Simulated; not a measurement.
**Si_Al (−1) in a 54-atom cell of AlN (F-43m)**

Wanted: the geometry of Si_Al at charge −1 in AlN (F-43m), and the states that it brings. We take a cell of 54 host atoms with 1 Al taken out and 1 Si put in.

Program: an electronic-structure code. Level of theory: plane-wave PAW DFT, r2SCAN; relaxation and single points of a defect supercell at fixed charge in a uniform background. Results are calculated unless marked as measured.

## 1. Set-up

The cell holds 54 atoms: 26 Al, 27 N and 1 Si. Cell: a = 9.269 Å, b = 9.269 Å, c = 9.269 Å, α = 60.0°, β = 60.0°, γ = 60.0°. It derives from AlN (space group F-43m). Nearest the centre at fractional (0.333, 0.667, 0.667): Si35 at 0.00 Å, N34 at 1.89 Å, N30 at 1.89 Å, N18 at 1.89 Å, N36 at 1.89 Å, Al23 at 3.09 Å, Al31 at 3.09 Å, Al5 at 3.09 Å. The cell carries charge −1.

Coordinates:

```xyz
54
Lattice="0.0000 6.5542 6.5542 6.5542 0.0000 6.5542 6.5542 6.5542 0.0000" Properties=species:S:1:pos:R:3 pbc="T T T"
Al    0.0000    0.0000    0.0000
N     1.0924    1.0924    1.0924
Al    2.1847    2.1847    0.0000
N     3.2771    3.2771    1.0924
Al    4.3695    4.3695    0.0000
N     5.4618    5.4618    1.0924
Al    2.1847    0.0000    2.1847
N     3.2771    1.0924    3.2771
Al    4.3695    2.1847    2.1847
N     5.4618    3.2771    3.2771
Al    6.5542    4.3695    2.1847
N     7.6466    5.4618    3.2771
Al    4.3695    0.0000    4.3695
N     5.4618    1.0924    5.4618
Al    6.5542    2.1847    4.3695
N     7.6466    3.2771    5.4618
Al    8.7389    4.3695    4.3695
N     9.8313    5.4618    5.4618
Al    0.0000    2.1847    2.1847
N     1.0924    3.2771    3.2771
Al    2.1847    4.3695    2.1847
N     3.2771    5.4618    3.2771
Al    4.3695    6.5542    2.1847
N     5.4618    7.6466    3.2771
Al    2.1847    2.1847    4.3695
N     3.2771    3.2771    5.4618
Al    4.3695    4.3695    4.3695
N     5.4618    5.4618    5.4618
Al    6.5542    6.5542    4.3695
N     7.6466    7.6466    5.4618
Al    4.3695    2.1847    6.5542
N     5.4618    3.2771    7.6466
Al    6.5542    4.3695    6.5542
N     7.6466    5.4618    7.6466
Si    8.7389    6.5542    6.5542
N     9.8313    7.6466    7.6466
Al    0.0000    4.3695    4.3695
N     1.0924    5.4618    5.4618
Al    2.1847    6.5542    4.3695
N     3.2771    7.6466    5.4618
Al    4.3695    8.7389    4.3695
N     5.4618    9.8313    5.4618
Al    2.1847    4.3695    6.5542
N     3.2771    5.4618    7.6466
Al    4.3695    6.5542    6.5542
N     5.4618    7.6466    7.6466
Al    6.5542    8.7389    6.5542
N     7.6466    9.8313    7.6466
Al    4.3695    4.3695    8.7389
N     5.4618    5.4618    9.8313
Al    6.5542    6.5542    8.7389
N     7.6466    7.6466    9.8313
Al    8.7389    8.7389    8.7389
N     9.8313    9.8313    9.8313
```

Screening for the image-charge correction: ε∞ = 4.64, ε0 = 8.51, computed on the host (DFPT, PBEsol, on the r2SCAN cell), and a cell off the functional's own equilibrium shifts the ionic part.

The cell's shortest repeat is 9.3 Å.

## 2. Relaxing the atoms, r2SCAN

Random displacements of about 0.05 Å break the site symmetry at the start, so that the relaxation can reach a distorted minimum if there is one. Forces are taken at one point at (¼, ¼, ¼). The cell holds 1 electron more than the neutral one, with a uniform background that keeps it neutral on the whole.

qm1.relax/input.yaml reads:

```yaml
crystal:
  lattice:
    - [0.0, 6.55418986, 6.55418986]
    - [6.55418986, 0.0, 6.55418986]
    - [6.55418986, 6.55418986, 0.0]
  atoms:
    - { symbol: Al, position: [0.0, 0.0, 0.0] }
    - { symbol: "N", position: [0.08333333, 0.08333333, 0.08333333] }
    - { symbol: Al, position: [0.0, 0.0, 0.33333333] }
    - { symbol: "N", position: [0.08333333, 0.08333333, 0.41666667] }
    - { symbol: Al, position: [0.0, 0.0, 0.66666667] }
    - { symbol: "N", position: [0.08333333, 0.08333333, 0.75] }
    - { symbol: Al, position: [0.0, 0.33333333, 0.0] }
    - { symbol: "N", position: [0.08333333, 0.41666667, 0.08333333] }
    - { symbol: Al, position: [0.0, 0.33333333, 0.33333333] }
    - { symbol: "N", position: [0.08333333, 0.41666667, 0.41666667] }
    - { symbol: Al, position: [0.0, 0.33333333, 0.66666667] }
    - { symbol: "N", position: [0.08333333, 0.41666667, 0.75] }
    - { symbol: Al, position: [0.0, 0.66666667, 0.0] }
    - { symbol: "N", position: [0.08333333, 0.75, 0.08333333] }
    - { symbol: Al, position: [0.0, 0.66666667, 0.33333333] }
    - { symbol: "N", position: [0.08333333, 0.75, 0.41666667] }
    - { symbol: Al, position: [0.0, 0.66666667, 0.66666667] }
    - { symbol: "N", position: [0.08333333, 0.75, 0.75] }
    - { symbol: Al, position: [0.33333333, 0.0, 0.0] }
    - { symbol: "N", position: [0.41666667, 0.08333333, 0.08333333] }
    - { symbol: Al, position: [0.33333333, 0.0, 0.33333333] }
    - { symbol: "N", position: [0.41666667, 0.08333333, 0.41666667] }
    - { symbol: Al, position: [0.33333333, 0.0, 0.66666667] }
    - { symbol: "N", position: [0.41666667, 0.08333333, 0.75] }
    - { symbol: Al, position: [0.33333333, 0.33333333, 0.0] }
    - { symbol: "N", position: [0.41666667, 0.41666667, 0.08333333] }
    - { symbol: Al, position: [0.33333333, 0.33333333, 0.33333333] }
    - { symbol: "N", position: [0.41666667, 0.41666667, 0.41666667] }
    - { symbol: Al, position: [0.33333333, 0.33333333, 0.66666667] }
    - { symbol: "N", position: [0.41666667, 0.41666667, 0.75] }
    - { symbol: Al, position: [0.33333333, 0.66666667, 0.0] }
    - { symbol: "N", position: [0.41666667, 0.75, 0.08333333] }
    - { symbol: Al, position: [0.33333333, 0.66666667, 0.33333333] }
    - { symbol: "N", position: [0.41666667, 0.75, 0.41666667] }
    - { symbol: Si, position: [0.33333333, 0.66666667, 0.66666667] }
    - { symbol: "N", position: [0.41666667, 0.75, 0.75] }
    - { symbol: Al, position: [0.66666667, 0.0, 0.0] }
    - { symbol: "N", position: [0.75, 0.08333333, 0.08333333] }
    - { symbol: Al, position: [0.66666667, 0.0, 0.33333333] }
    - { symbol: "N", position: [0.75, 0.08333333, 0.41666667] }
    - { symbol: Al, position: [0.66666667, 0.0, 0.66666667] }
    - { symbol: "N", position: [0.75, 0.08333333, 0.75] }
    - { symbol: Al, position: [0.66666667, 0.33333333, 0.0] }
    - { symbol: "N", position: [0.75, 0.41666667, 0.08333333] }
    - { symbol: Al, position: [0.66666667, 0.33333333, 0.33333333] }
    - { symbol: "N", position: [0.75, 0.41666667, 0.41666667] }
    - { symbol: Al, position: [0.66666667, 0.33333333, 0.66666667] }
    - { symbol: "N", position: [0.75, 0.41666667, 0.75] }
    - { symbol: Al, position: [0.66666667, 0.66666667, 0.0] }
    - { symbol: "N", position: [0.75, 0.75, 0.08333333] }
    - { symbol: Al, position: [0.66666667, 0.66666667, 0.33333333] }
    - { symbol: "N", position: [0.75, 0.75, 0.41666667] }
    - { symbol: Al, position: [0.66666667, 0.66666667, 0.66666667] }
    - { symbol: "N", position: [0.75, 0.75, 0.75] }
  host:
    repeats: [3, 3, 3]
    atoms:
      - { symbol: Al, position: [0.0, 0.0, 0.0] }
      - { symbol: "N", position: [0.25, 0.25, 0.25] }
total_charge: -1
basis:
  ecutwfc: 500
  xc_grid: 2
hamiltonian:
  xc: r2scan
  pseudopotentials: { kind: paw, paw: { folder: soft_1 } }
kpoints:
  mp_grid: { grid: [1, 1, 1], shift: [0.25, 0.25, 0.25] }
scf:
  occupations: { method: fixed }
  max_iter: 100
output:
  forces: true
  charged_corrections:
    epsilon: 4.64
    static_epsilon: 8.51
    defect_position: [0.333333, 0.666667, 0.666667]
relax:
  f_tol: 0.02
  max_steps: 80
  random_displacement: { amplitude: 0.05, seed: 61 }
checkpoint:
  write: "../qm1.relax.run"
  compress: false
  write_wavefunctions: true
  write_every: 100000
```

On the command line:

```bash
> dft run input.yaml --threads 4 --pin off --max-ram 7536MiB --backend cpu --events-out ev --progress --plain --runs-dir out
```

Numbers of over 12 decimals in the logs are rounded to 6 here.

Output:

```text
[... repeated set-up lines and file paths are left out, and long positions are rounded to six places ...]
Engine: dft, aarch64-unknown-linux-gnu
Pseudopotentials: kind: paw
Pseudopotential: Al, paw, valence charge 3, recommended cutoff 500 eV (meta_gga), soft_1/Al.paw
Pseudopotential: N, paw, valence charge 5, recommended cutoff 500 eV (meta_gga), soft_1/N.paw
Pseudopotential: Si, paw, valence charge 4, recommended cutoff 500 eV (meta_gga), soft_1/Si.paw
Functional definition: r2SCAN
  parameter k0 = 0.174
  parameter k1 = 0.065
  parameter a1 = 4.9479
  exchange = r2scan_x(k0 = k0, k1 = k1, a1 = a1)
  correlation = r2scan_c
Crystal: 54 atoms, lattice volume = 563.102 Å³
Basis set: ecut = 500 eV, 14331 PW (Γ), exchange–correlation on 144×144×144 points (8 copies of the dense FFT grid, shifted against one another)
Bands: 163, of which v1, the nominal top of the filled ones, is band 109 counted from 1 (108 counted from 0)
Symmetry: 1 space group operations
k-points: 1
Non-local potential: Al, projectors of the file, l = 0: 2, l = 1: 2, l = 2: 1
Non-local potential: N, projectors of the file, l = 0: 2, l = 1: 2, l = 2: 1
Non-local potential: Si, projectors of the file, l = 0: 2, l = 1: 2, l = 2: 1
PAW form: soft (Blöchl's): semilocal exchange-correlation on the pseudo side does not see the compensation charge
PAW frozen core: Al, regenerated for the run's functional (the file was generated under x = pbe(κ = 0.804, μ = 0.219515), c = pbe(β = 0.066725))
PAW frozen core: N, regenerated for the run's functional (the file was generated under x = pbe(κ = 0.804, μ = 0.219515), c = pbe(β = 0.066725))
PAW frozen core: Si, regenerated for the run's functional (the file was generated under x = pbe(κ = 0.804, μ = 0.219515), c = pbe(β = 0.066725))
PAW one-centre angular grid: Al, 302 points (default); XC on 160 Gauss nodes
PAW one-centre angular grid: N, 302 points (default); XC on 160 Gauss nodes
PAW one-centre angular grid: Si, 302 points (default); XC on 160 Gauss nodes
Initial density: superposition of atomic densities (chi_scale 0.1, normalization cell, long waves kept (reshape's long-wave potential 0.02 eV rms))
Initial wavefunctions: pseudopotential atomic-orbital guess
Functional: x = r2scan, c = r2scan; τ floored in thin density (d = 2e-4 eV/Å³)
SCF iter   1: F=—  HF=-25173.971101 eV  |F-HF|=—  |Δ(HF+E_count)|=         —  Δρ=1.31e-1  dr2=1.22e2  dr2_τ=1.44e1  ethr=3.10e-3  ⟨swp⟩=5.0  Hψ=541  notcnv=0  defer=51
preconditioner: auto → Resta (q_TF=auto, 2.329 Å⁻¹)  ε∞=3.3  [insulator: Δε(μ)=0.641 eV  Ē_g=15.234 eV  n_scr=112 (ndim 8)  ℏωp=23.1 eV  f_vac=0.000  ε∞_Penn≈3.3]
SCF iter   2: F=—  HF=-25144.923894 eV  |F-HF|=—  |Δ(HF+E_count)|=    2.90e1  Δρ=4.73e-2  dr2=7.94e0  dr2_τ=2.73e0  ethr=3.10e-3  ⟨swp⟩=4.0  Hψ=361  notcnv=0  defer=51
SCF iter   3: F=—  HF=-25147.298335 eV  |F-HF|=—  |Δ(HF+E_count)|=    2.37e0  Δρ=2.44e-2  dr2=2.08e0  dr2_τ=1.13e-1  ethr=3.10e-3  ⟨swp⟩=2.0  Hψ=174  notcnv=0  defer=51
SCF iter   4: F=—  HF=-25147.567009 eV  |F-HF|=—  |Δ(HF+E_count)|=   2.69e-1  Δρ=3.40e-3  dr2=1.07e-1  dr2_τ=7.48e-3  ethr=9.55e-4  ⟨swp⟩=3.0  Hψ=226  notcnv=0  defer=51
SCF iter   5: F=—  HF=-25147.558608 eV  |F-HF|=—  |Δ(HF+E_count)|=   8.40e-3  Δρ=1.32e-3  dr2=1.49e-2  dr2_τ=7.82e-4  ethr=4.89e-5  ⟨swp⟩=2.0  Hψ=223  notcnv=0  defer=52
SCF iter   6: F=—  HF=-25147.559342 eV  |F-HF|=—  |Δ(HF+E_count)|=   7.34e-4  Δρ=5.07e-4  dr2=1.66e-3  dr2_τ=9.80e-5  ethr=6.82e-6  ⟨swp⟩=2.0  Hψ=200  notcnv=0  defer=52
SCF iter   7: F=—  HF=-25147.559461 eV  |F-HF|=—  |Δ(HF+E_count)|=   1.20e-4  Δρ=1.86e-4  dr2=2.50e-4  dr2_τ=1.97e-5  ethr=7.62e-7  ⟨swp⟩=2.0  Hψ=235  notcnv=0  defer=52
SCF iter   8: F=—  HF=-25147.559550 eV  |F-HF|=—  |Δ(HF+E_count)|=   8.86e-5  Δρ=6.33e-5  dr2=3.26e-5  dr2_τ=1.52e-6  ethr=1.15e-7  ⟨swp⟩=2.0  Hψ=221  notcnv=0  defer=52
SCF iter   9: F=-25147.559558 eV  HF=-25147.559559 eV  |F-HF|=9.45e-7  |Δ(HF+E_count)|=   9.41e-6  Δρ=2.43e-5  dr2=4.99e-6  dr2_τ=3.49e-7  ethr=4.59e-9  ⟨swp⟩=4.0  Hψ=464  notcnv=0
SCF 1 converged in 9 iterations: F = -25147.559558 eV  dr2 = 4.99e-6
  greatest PAW one-centre occupation: 0.804 electrons in one spin orbital (limit 2), on the N atom at site 17 (counted from 0), in its partial waves of l = 0
relax step   1: F+E_penalty+E_count = -25147.55955835 eV  Δ(F+E_penalty+E_count) = +0.000e0 eV  max|allowed force component| = 2.169e0 eV/Å  Δτ_max = 0.0000 Å  (9 SCF iters, dr2 threshold 1.00e-5 eV, accepted)
[... the SCF cycles and remarks between the steps are left out from here to the last step ...]
relax step   2: F+E_penalty+E_count = -25148.73637904 eV  Δ(F+E_penalty+E_count) = -1.177e0 eV  max|allowed force component| = 1.372e0 eV/Å  Δτ_max = 0.0534 Å  (6 SCF iters, dr2 threshold 1.00e-4 eV, accepted)
relax step   3: F+E_penalty+E_count = -25149.34361072 eV  Δ(F+E_penalty+E_count) = -6.072e-1 eV  max|allowed force component| = 7.891e-1 eV/Å  Δτ_max = 0.1568 Å  (6 SCF iters, dr2 threshold 1.00e-4 eV, accepted)
relax step   4: F+E_penalty+E_count = -25149.60866774 eV  Δ(F+E_penalty+E_count) = -2.651e-1 eV  max|allowed force component| = 9.760e-1 eV/Å  Δτ_max = 0.0802 Å  (5 SCF iters, dr2 threshold 1.00e-4 eV, accepted)
relax step   5: F+E_penalty+E_count = -25149.78908088 eV  Δ(F+E_penalty+E_count) = -1.804e-1 eV  max|allowed force component| = 5.805e-1 eV/Å  Δτ_max = 0.0517 Å  (5 SCF iters, dr2 threshold 1.00e-4 eV, accepted)
relax step   6: F+E_penalty+E_count = -25149.90781268 eV  Δ(F+E_penalty+E_count) = -1.187e-1 eV  max|allowed force component| = 4.727e-1 eV/Å  Δτ_max = 0.0576 Å  (5 SCF iters, dr2 threshold 1.00e-4 eV, accepted)
relax step   7: F+E_penalty+E_count = -25149.93275656 eV  Δ(F+E_penalty+E_count) = -2.494e-2 eV  max|allowed force component| = 6.185e-1 eV/Å  Δτ_max = 0.0563 Å  (5 SCF iters, dr2 threshold 7.90e-5 eV, accepted)
relax step   8: F+E_penalty+E_count = -25149.98850952 eV  Δ(F+E_penalty+E_count) = -5.575e-2 eV  max|allowed force component| = 2.881e-1 eV/Å  Δτ_max = 0.0739 Å  (4 SCF iters, dr2 threshold 1.00e-4 eV, accepted)
relax step   9: F+E_penalty+E_count = -25150.01070735 eV  Δ(F+E_penalty+E_count) = -2.220e-2 eV  max|allowed force component| = 9.491e-2 eV/Å  Δτ_max = 0.0536 Å  (5 SCF iters, dr2 threshold 1.80e-5 eV, accepted)
relax step  10: F+E_penalty+E_count = -25150.01454608 eV  Δ(F+E_penalty+E_count) = -3.839e-3 eV  max|allowed force component| = 8.404e-2 eV/Å  Δτ_max = 0.0168 Å  (5 SCF iters, dr2 threshold 9.78e-7 eV, accepted)
relax step  11: F+E_penalty+E_count = -25150.01531470 eV  Δ(F+E_penalty+E_count) = -7.686e-4 eV  max|allowed force component| = 9.976e-2 eV/Å  Δτ_max = 0.0276 Å  (6 SCF iters, dr2 threshold 7.67e-7 eV, accepted)
relax step  12: F+E_penalty+E_count = -25150.01912868 eV  Δ(F+E_penalty+E_count) = -3.814e-3 eV  max|allowed force component| = 4.254e-2 eV/Å  Δτ_max = 0.0272 Å  (5 SCF iters, dr2 threshold 7.80e-6 eV, accepted)
relax step  13: F+E_penalty+E_count = -25150.01900617 eV  Δ(F+E_penalty+E_count) = +1.225e-4 eV  max|allowed force component| = 5.545e-2 eV/Å  Δτ_max = 0.0206 Å  (6 SCF iters, rejected (line search))
relax step  14: F+E_penalty+E_count = -25150.01912895 eV  Δ(F+E_penalty+E_count) = -2.650e-7 eV  max|allowed force component| = 4.264e-2 eV/Å  Δτ_max = 0.0000 Å  (6 SCF iters, accepted)
relax step  15: F+E_penalty+E_count = -25150.01900712 eV  Δ(F+E_penalty+E_count) = +1.218e-4 eV  max|allowed force component| = 5.531e-2 eV/Å  Δτ_max = 0.0206 Å  (6 SCF iters, rejected (line search))
SCF iter   1: F=—  HF=-25150.020359 eV  |F-HF|=—  |Δ(HF+E_count)|=         —  Δρ=5.08e-4  dr2=2.25e-3  dr2_τ=5.08e-3  ethr=1.27e-5  ⟨swp⟩=5.0  Hψ=328  notcnv=0  defer=51
SCF iter   2: F=—  HF=-25150.020058 eV  |F-HF|=—  |Δ(HF+E_count)|=   3.01e-4  Δρ=2.77e-4  dr2=5.21e-4  dr2_τ=2.40e-5  ethr=1.03e-6  ⟨swp⟩=2.0  Hψ=255  notcnv=0  defer=51
SCF iter   3: F=—  HF=-25150.019958 eV  |F-HF|=—  |Δ(HF+E_count)|=   1.01e-4  Δρ=1.05e-4  dr2=7.14e-5  dr2_τ=1.38e-5  ethr=2.39e-7  ⟨swp⟩=2.0  Hψ=196  notcnv=0  defer=50
SCF iter   4: F=—  HF=-25150.019720 eV  |F-HF|=—  |Δ(HF+E_count)|=   2.38e-4  Δρ=3.04e-5  dr2=3.78e-6  dr2_τ=2.14e-7  ethr=3.28e-8  ⟨swp⟩=2.0  Hψ=212  notcnv=0  defer=50
SCF iter   5: F=—  HF=-25150.019721 eV  |F-HF|=—  |Δ(HF+E_count)|=   1.32e-6  Δρ=8.25e-6  dr2=3.67e-7  dr2_τ=5.92e-8  ethr=1.73e-9  ⟨swp⟩=2.0  Hψ=220  notcnv=0  defer=50
SCF iter   6: F=-25150.019721 eV  HF=-25150.019721 eV  |F-HF|=1.13e-8  |Δ(HF+E_count)|=   1.35e-8  Δρ=2.71e-6  dr2=3.70e-8  dr2_τ=6.04e-9  ethr=4.59e-11  ⟨swp⟩=4.0  Hψ=467  notcnv=0
SCF 16 converged in 6 iterations: F = -25150.019721 eV  dr2 = 3.70e-8
relax step  16: F+E_penalty+E_count = -25150.01972136 eV  Δ(F+E_penalty+E_count) = -5.924e-4 eV  max|allowed force component| = 1.785e-2 eV/Å  Δτ_max = 0.0103 Å  (6 SCF iters, accepted)
NSCF: frozen V_eff on 1 k-points
the band table was solved once a step of the walk had ended and its energy, with any forces and stress, was formed, with the checks that follow a solve (935 applications of the Hamiltonian). They found nothing against the state; [...]
iter 1 solved again at ethr=1.69e-11 eV; its pass at ethr=3.10e-3 eV (dr2=3.68e-8 eV) is discarded
SCF iter   1: F=—  HF=-25150.019721 eV  |F-HF|=—  |Δ(HF+E_count)|=         —  Δρ=2.71e-6  dr2=3.69e-8  dr2_τ=6.04e-9  ethr=1.69e-11  ⟨swp⟩=1.0  Hψ=455  notcnv=0
SCF iter   2: F=-25150.019721 eV  HF=-25150.019721 eV  |F-HF|=2.95e-9  |Δ(HF+E_count)|=  1.46e-10  Δρ=1.11e-6  dr2=5.56e-9  dr2_τ=8.28e-10  ethr=1.69e-11  ⟨swp⟩=3.0  Hψ=377  notcnv=0
SCF 17 converged in 2 iterations: F = -25150.019721 eV  dr2 = 5.56e-9
NSCF: frozen V_eff on 1 k-points
the band table was solved once a step of the walk had ended and its energy, with any forces and stress, was formed, with the checks that follow a solve (643 applications of the Hamiltonian). They found nothing against the state; [...]
SCF converged after 2 iterations
Free energy (F): -25150.019721 eV
Harris-Foulkes:  -25150.019721 eV  (|F-HF|=2.95e-9)
Internal energy: -25150.019721 eV  (E = F + TS)
E sigma→0 (E₀):  -25150.019721 eV
Fermi energy:    10.002252 eV
--- Per-component energies (eV) ---
  E_band       = 330.385512
  E_kinetic    = 4301.573042
  E_local      = -5685.986300  (includes V_loc(G=0)·N_el)
  E_nonlocal   = 1188.541777
  E_hartree    = 2117.295948
  E_xc         = -2626.748840
  E_vxc        = -3215.606767  (∫ρ·V_xc dr)
  E_paw        = -16379.201937  (= ΣΔE_a)
  E_vpaw       = -664.088085  (= ΣTr[D̂ρ^β])
  E_aug_tail   = -0.000148  (compensation charges beyond the density's cutoff)
  E_vtau       = 171.360026  (kinetic-family band-sum trace: ∫τ·v_τ [+ j·A + Jᵃ·Aᵃ] dr)
  E_ewald      = -8063.055771
  E_core_change = -2.437493  (= ΣΔE_core)
  E_smearing   = -0.000000  (= −TS)
  E_closure    = 0.000000  (closes the sum)
  E_deformation_potential = -17.202000  (in the stress; not in F)
  Σ components = -25150.019721   (vs F -25150.019721, Δ=0.00e0)
--- Forces (eV/Å), atoms counted from 1 ---
  atom   1  Al     0.00043062    -0.00111085     0.00254639
  atom   2  N      0.00406728    -0.00214271    -0.00493454
  [... 2 atoms left out ...]
  atom   5  Al     0.00270708    -0.00287371     0.00025267
  [... 7 atoms left out ...]
  atom  13  Al    -0.00432665     0.00081275     0.00129545
  [... 4 atoms left out ...]
  atom  18  N     -0.01172844    -0.00175697    -0.00095044
  [... 4 atoms left out ...]
  atom  23  Al    -0.00622954     0.00354836    -0.00838120
  [... 6 atoms left out ...]
  atom  30  N     -0.00425336    -0.00592984    -0.00258325
  atom  31  Al    -0.00940724    -0.00780378    -0.00081206
  [... 2 atoms left out ...]
  atom  34  N     -0.00126381    -0.00193615    -0.00553375
  atom  35  Si    -0.00019477    -0.00655408    -0.01803747
  atom  36  N      0.01439087     0.00829945     0.01660120
  [... 16 atoms left out ...]
  atom  53  Al     0.00158322    -0.00283655    -0.00572228
  [... 1 atom left out ...]
  max |Σ_I F_I| component: 1.44e-2 eV/Å
--- Charged-cell corrections in eV (Makov–Payne, q = -1.000 e, ε = 8.510) ---
  F (periodic)     = -25150.019721  (uncorrected; the corrections below are reported, never added to it)
  E_corr1          = +0.295917  (monopole, q²α_M/2εL)
  F Makov-Payne    = -25149.723805  (F + E_corr1; no measured alignment; for a localised charge, not one spread in a band: unchecked)
  no potential alignment in this run, which stands beside a crystal: run the host's input off dft write-host-input, and read the two finished runs by dft place-levels (neither reads a slab, a wire or a sheet, whose cell leaves a vacuum)
--- Band table (eV) ---
  k-point 0: bands = ["-9.0672", "-8.3353", "-7.9219", "-7.8923", [... 155 left out ...] "18.0051", "18.5294", "18.5343", "18.5344"]
--- Relaxed structure (16 steps of the walk, 14 accepted, 0 SCFs on fresh bases) ---
  F+E_penalty+E_count = -25150.01972136 eV   max|allowed force component| = 1.785e-2 eV/Å
  atoms:
    - { symbol: Al, position: [0.001513, -0.000782, 0.000153] }
    - { symbol: N, position: [0.084264, 0.083096, 0.083947] }
    [... 2 atoms left out ...]
    - { symbol: Al, position: [0.000539, 0.001367, 0.668255] }
    [... 7 atoms left out ...]
    - { symbol: Al, position: [0.000485, 0.667331, 0.002353] }
    [... 4 atoms left out ...]
    - { symbol: N, position: [0.084031, 0.754078, 0.755037] }
    [... 4 atoms left out ...]
    - { symbol: Al, position: [0.334902, -0.003604, 0.668057] }
    [... 6 atoms left out ...]
    - { symbol: N, position: [0.421871, 0.416274, 0.755000] }
    - { symbol: Al, position: [0.334889, 0.667176, -0.002687] }
    [... 2 atoms left out ...]
    - { symbol: N, position: [0.421893, 0.754117, 0.417148] }
    - { symbol: Si, position: [0.312957, 0.645155, 0.646003] }
    - { symbol: N, position: [0.414142, 0.746383, 0.747340] }
    [... 16 atoms left out ...]
    - { symbol: Al, position: [0.664098, 0.667168, 0.668053] }
    [... 1 atom left out ...]
```

Wall time 2 min (4 threads of Arm Neoverse V1, shared host); peak memory 1.2 GiB.

(Part 1 of 2 ends here.)

[Logs are printed without paths, hosts, clocks, repeated set-up lines and the standing remarks that a program may print on its own settings, such as how far it seeks lower states.]

[Hosts, paths, dates, database ids (printed as entryN), source tags and the programs' standing remarks are cut or masked in the printed files.]

[A defect's name tells the site on which it was built; relaxed atoms can leave that site.]

[For some hosts the program warned that the k-mesh of the response run may be too coarse for force constants and the static dielectric constant; such warnings are not shown here.]
